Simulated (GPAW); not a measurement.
## Cost against accuracy in the optics of ZrB2

How far do the settings move the optical read-outs of ZrB2?

Calculated with GPAW 26.7.0; DFT, PBE, plane-wave PAW (GPAW data sets), scalar-relativistic, RPA, optical limit.

Most raw output is cut from this account.

**1. The starting structure**

The structure is hexagonal, space group P6/mmm (No. 191). The conventional cell has a = 3.170 Å, b = 3.170 Å, c = 3.533 Å, α = 90.00°, β = 90.00°, γ = 120.00°. Nearest to Zr lie 12 B at 2.54 Å. Nearest to B lie 3 B at 1.83 Å and 6 Zr at 2.54 Å. Farther neighbours are not listed.

**2. Ground state**

The self-consistent density comes first; it also tells whether there is a gap, which decides the occupations and the need for a Drude term.

This step: DFT, PBE, plane-wave PAW (GPAW data sets), scalar-relativistic, ground state (GPAW 26.7.0).

Contents of gs.py:

```python
from ase import Atoms
from ase.dft.bandgap import bandgap
from gpaw import GPAW, PW, FermiDirac

atoms = Atoms(['Zr', 'B', 'B'],
              cell=[[3.17000000, 0.00000000, 0.00000000],
                    [-1.58500000, 2.74530053, 0.00000000],
                    [0.00000000, 0.00000000, 3.53300000]],
              scaled_positions=[[0.00000000, 0.00000000, 0.00000000],
                                [0.66666667, 0.33333333, 0.50000000],
                                [0.33333333, 0.66666667, 0.50000000]],
              pbc=[True, True, True])
atoms.calc = GPAW(mode=PW(400), xc='PBE', kpts={'size': (8, 8, 6), 'gamma': True},
                  occupations=FermiDirac(0.05), maxiter=150, txt='gs.txt')
print('energy (eV)', atoms.get_potential_energy())
print('Fermi level (eV)', atoms.calc.get_fermi_level())
print('valence electrons', atoms.calc.get_number_of_electrons())
print('gap (eV)', bandgap(atoms.calc, output=None)[0])
print('direct gap (eV)', bandgap(atoms.calc, direct=True, output=None)[0])
atoms.calc.write('gs.gpw')
```

Command:

```sh
> OMP_NUM_THREADS=1 python gs.py
```

The job ended after 8.1 s (1 thread of Arm Neoverse V1, shared host; peak memory 0.13 GiB).

This step gave:

```
energy       : -23.79 eV
Fermi energy : 12.10 eV
electrons    : 18
```

There are states at the Fermi level within the smearing, so the occupations stay smeared and the carriers get a Drude term.

**3. Bands for the response**

At the fixed density, many empty bands are solved on the mesh of the response, since the spectrum sums over them.

This step: DFT, PBE, plane-wave PAW (GPAW data sets), scalar-relativistic, bands at fixed density (GPAW 26.7.0).

Contents of nscf.py:

```python
from ase.dft.bandgap import bandgap
from gpaw import GPAW, FermiDirac

calc = GPAW('gs.gpw').fixed_density(kpts={'size': (18, 18, 12), 'gamma': True}, nbands=34, convergence={'bands': 28},
                                    occupations=FermiDirac(0.05), txt='nscf.txt')
print('gap (eV)', bandgap(calc, output=None)[0])
print('direct gap (eV)', bandgap(calc, direct=True, output=None)[0])
calc.write('full.gpw', mode='all')
```

Command:

```sh
> OMP_NUM_THREADS=1 python nscf.py
```

The job ended after 87 s (1 thread; peak memory 0.25 GiB).

**4. Dielectric function, RPA**

Transitions between filled and empty bands, summed over the zone, give the optical response, so mesh, band count and broadening shape it.

The induced potential is part of this response.

This step: DFT, PBE, plane-wave PAW (GPAW data sets), scalar-relativistic, RPA, optical limit (GPAW 26.7.0).

Contents of df.py:

```python
from gpaw.response.df import DielectricFunction

df = DielectricFunction('full.gpw', frequencies={'type': 'nonlinear', 'domega0': 0.03, 'omega2': 8},
                        ecut=80,
                        eta=0.1,
                        nbands=28,
                        rate=0.1,
                        txt='df.txt')
for direction in ['x', 'z']:
    df.get_dielectric_function(xc='RPA', direction=direction, filename=f'df_{direction}.csv')
```

Command:

```sh
> OMP_NUM_THREADS=1 python df.py
```

Run time: 22 s. Hardware: 1 thread; peak memory 0.31 GiB.

The Im ε has structure finer than the step of the table below, so its rows give means over 0.5 eV, whole bins alone (the curve runs from 0.305 to 19.9 eV). Peaks (eV: height): E ∥ x 1.08: 37.3, 2.17: 25.0; E ∥ z 0.81: 35.1, 1.04: 35.6, 3.64: 15.5.

Sum at mesh points, not converged in k. Table of Im ε by photon energy; means over each step:

```
photon energy (eV)  E ∥ x  E ∥ z
               1.0   33.0   31.3
               1.5   26.3   21.8
               2.0   21.7   20.8
               2.5   16.3   17.9
               3.0   12.5   12.4
               3.5   11.6   13.2
               4.0   9.89   11.5
               4.5   8.98   10.2
               5.0   8.22   8.27
               5.5   8.17   8.36
               6.0   7.67   6.92
               6.5   7.03   6.85
               7.0   7.46   8.30
               7.5   7.29   8.36
               8.0   6.94   7.17
               8.5   7.33   8.30
               9.0   7.12   6.48
               9.5   6.42   5.72
              10.0   6.73   5.57
              10.5   5.36   4.47
              11.0   3.80   3.29
              11.5   3.44   2.45
              12.0   3.06   2.41
              12.5   2.46   1.99
              13.0   2.31   1.74
              13.5   1.99   1.60
              14.0   1.70   1.41
              14.5   1.41   1.09
              15.0   1.15   1.12
              15.5   1.08  0.940
              16.0  0.960  0.835
              16.5  0.822  0.638
              17.0  0.769  0.599
              17.5  0.712  0.529
              18.0  0.634  0.570
              18.5  0.556  0.550
              19.0  0.514  0.457
              19.5  0.413  0.410
```

**5. Broadening, 0.3 eV**

Only the lines' width or shape changes, not the transitions.

Contents of df.py:

```python
from gpaw.response.df import DielectricFunction

df = DielectricFunction('full.gpw', frequencies={'type': 'nonlinear', 'domega0': 0.03, 'omega2': 8},
                        ecut=80,
                        eta=0.3,
                        nbands=28,
                        rate=0.1,
                        txt='df.txt')
for direction in ['x']:
    df.get_dielectric_function(xc='RPA', direction=direction, filename=f'df_{direction}.csv')
```

Command:

```sh
> OMP_NUM_THREADS=1 python df.py
```

The job ended after 21 s (1 thread; peak memory 0.31 GiB).

The Im ε has structure finer than the step of the table below, so its rows give means over 0.5 eV, whole bins alone (the curve runs from 0.305 to 19.9 eV). Peaks (eV: height): base run 1.08: 37.3, 2.17: 25.0.

The runs together. Im ε against photon energy; means over each step:

```
photon energy (eV)  base run  broadening, 0.3 eV
               1.0      33.0                26.4
               1.5      26.3                22.9
               2.0      21.7                19.5
               2.5      16.3                15.7
               3.0      12.5                12.3
               3.5      11.6                11.3
               4.0      9.89                9.94
               4.5      8.98                8.88
               5.0      8.22                8.23
               5.5      8.17                8.02
               6.0      7.67                7.54
               6.5      7.03                7.12
               7.0      7.46                7.23
               7.5      7.29                7.12
               8.0      6.94                6.89
               8.5      7.33                7.00
               9.0      7.12                6.77
               9.5      6.42                6.36
              10.0      6.73                6.18
              10.5      5.36                5.18
              11.0      3.80                4.03
              11.5      3.44                3.49
              12.0      3.06                3.07
              12.5      2.46                2.60
              13.0      2.31                2.32
              13.5      1.99                2.03
              14.0      1.70                1.76
              14.5      1.41                1.48
              15.0      1.15                1.25
              15.5      1.08                1.13
              16.0     0.960                1.01
              16.5     0.822               0.889
              17.0     0.769               0.811
              17.5     0.712               0.746
              18.0     0.634               0.670
              18.5     0.556               0.594
              19.0     0.514               0.539
              19.5     0.413               0.460
```

**6. Local-field cutoff, 130 eV**

Local fields come from the short-wavelength part of the response; the cutoff sets how many plane waves describe it.

Contents of df.py:

```python
from gpaw.response.df import DielectricFunction

df = DielectricFunction('full.gpw', frequencies={'type': 'nonlinear', 'domega0': 0.03, 'omega2': 8},
                        ecut=130,
                        eta=0.1,
                        nbands=28,
                        rate=0.1,
                        txt='df.txt')
for direction in ['z']:
    df.get_dielectric_function(xc='RPA', direction=direction, filename=f'df_{direction}.csv')
```

Command:

```sh
> OMP_NUM_THREADS=1 python df.py
```

It took 26 s on 1 thread; peak memory 0.51 GiB.

The Im ε has structure finer than the step of the table below, so its rows give means over 0.5 eV, whole bins alone (the curve runs from 0.305 to 19.9 eV). Peaks (eV: height): base run 0.81: 35.1, 1.04: 35.6, 3.64: 15.5; local-field cutoff, 130 eV 0.81: 35.1, 1.04: 35.6, 3.64: 15.5.

The runs together. The Im ε by photon energy; means over each step:

| photon energy (eV) | base run | local-field cutoff, 130 eV |
| --- | --- | --- |
| 1.0 | 31.3 | 31.3 |
| 1.5 | 21.8 | 21.8 |
| 2.0 | 20.8 | 20.8 |
| 2.5 | 17.9 | 17.9 |
| 3.0 | 12.4 | 12.4 |
| 3.5 | 13.2 | 13.2 |
| 4.0 | 11.5 | 11.5 |
| 4.5 | 10.2 | 10.2 |
| 5.0 | 8.27 | 8.26 |
| 5.5 | 8.36 | 8.35 |
| 6.0 | 6.92 | 6.91 |
| 6.5 | 6.85 | 6.83 |
| 7.0 | 8.30 | 8.26 |
| 7.5 | 8.36 | 8.32 |
| 8.0 | 7.17 | 7.13 |
| 8.5 | 8.30 | 8.25 |
| 9.0 | 6.48 | 6.48 |
| 9.5 | 5.72 | 5.71 |
| 10.0 | 5.57 | 5.61 |
| 10.5 | 4.47 | 4.49 |
| 11.0 | 3.29 | 3.31 |
| 11.5 | 2.45 | 2.45 |
| 12.0 | 2.41 | 2.41 |
| 12.5 | 1.99 | 1.99 |
| 13.0 | 1.74 | 1.74 |
| 13.5 | 1.60 | 1.60 |
| 14.0 | 1.41 | 1.41 |
| 14.5 | 1.09 | 1.10 |
| 15.0 | 1.12 | 1.12 |
| 15.5 | 0.940 | 0.942 |
| 16.0 | 0.835 | 0.837 |
| 16.5 | 0.638 | 0.639 |
| 17.0 | 0.599 | 0.601 |
| 17.5 | 0.529 | 0.529 |
| 18.0 | 0.570 | 0.571 |
| 18.5 | 0.550 | 0.551 |
| 19.0 | 0.457 | 0.458 |
| 19.5 | 0.410 | 0.410 |

**7. Carrier damping, 0.4 eV**

The carriers' scattering rate is a typed number in the Drude term.

Contents of df.py:

```python
from gpaw.response.df import DielectricFunction

df = DielectricFunction('full.gpw', frequencies={'type': 'nonlinear', 'domega0': 0.03, 'omega2': 8},
                        ecut=80,
                        eta=0.1,
                        nbands=28,
                        rate=0.4,
                        txt='df.txt')
for direction in ['x']:
    df.get_dielectric_function(xc='RPA', direction=direction, filename=f'df_{direction}.csv')
```

Command:

```sh
> OMP_NUM_THREADS=1 python df.py
```

Run time: 22 s. Hardware: 1 thread; peak memory 0.31 GiB.

The runs together. Table of Im ε by photon energy; read off at these points:

```
photon energy (eV)  base run  carrier damping, 0.4 eV
              0.50      52.6                        -
              1.00      33.9                        -
              1.08      37.2                        -
              1.50      24.1                     28.9
              2.00      19.6                     21.8
              2.17      25.0                     26.8
              2.50      17.4                     18.5
              3.00      11.3                     12.0
              3.18      14.6                     15.2
              3.50      12.0                     12.4
              4.00      10.2                     10.5
              4.50      9.00                     9.20
              5.00      7.75                     7.90
              5.50      8.23                     8.35
              6.00      7.46                     7.55
              6.50      7.31                     7.38
              7.00      7.62                     7.67
              7.50      7.34                     7.39
              8.00      7.03                     7.06
              8.50      7.34                     7.37
              9.00      7.01                     7.04
              9.50      6.14                     6.16
             10.00      6.62                     6.63
             10.50      5.32                     5.33
             11.00      3.74                     3.75
             11.50      3.49                     3.50
             12.00      3.03                     3.04
             12.50      2.37                     2.38
             13.00      2.35                     2.36
             13.50      2.07                     2.08
             14.00      1.66                     1.67
             14.50      1.40                     1.40
             15.00      1.15                     1.15
             15.50      1.08                     1.09
             16.00     0.944                    0.949
             16.50     0.827                    0.832
             17.00     0.792                    0.796
             17.50     0.690                    0.693
             18.00     0.637                    0.640
             18.50     0.586                    0.589
             19.00     0.524                    0.527
             19.50     0.402                    0.405
```

**8. What came out**

What this shows: The carriers' damping of 0.1 eV is typed, not computed; it shapes the response at the lowest energies. In this version of GPAW the matrix elements of the optical limit are incomplete, which can lower ε − 1 by up to a tenth where first-row anions or d states rule, and shift it by more in d metals. GPAW's carrier term has the form −ωp²/(ω + i·rate)², which damps like twice the rate and fails at low energy, so the curves leave the lowest energies out. In the base run the sum runs over mesh points 0.15 Å⁻¹ apart with no interpolation, so peaks are partly noise of the mesh, and the Drude plasma energy, a sum over the Fermi surface, isn't converged. Besides steps told in other documents, this task had 1 step that the program refused or didn't finish; those not told in a step above aren't shown.

[Machine, clock and banner lines and Python warnings are left out of the logs.]

[Logs are printed without paths, hosts, clocks, repeated set-up lines and the standing remarks that a program may print on its own settings, such as how far it seeks lower states.]

[Hosts, paths, dates, database ids (printed as entryN), source tags and the programs' standing remarks are cut or masked in the printed files.]
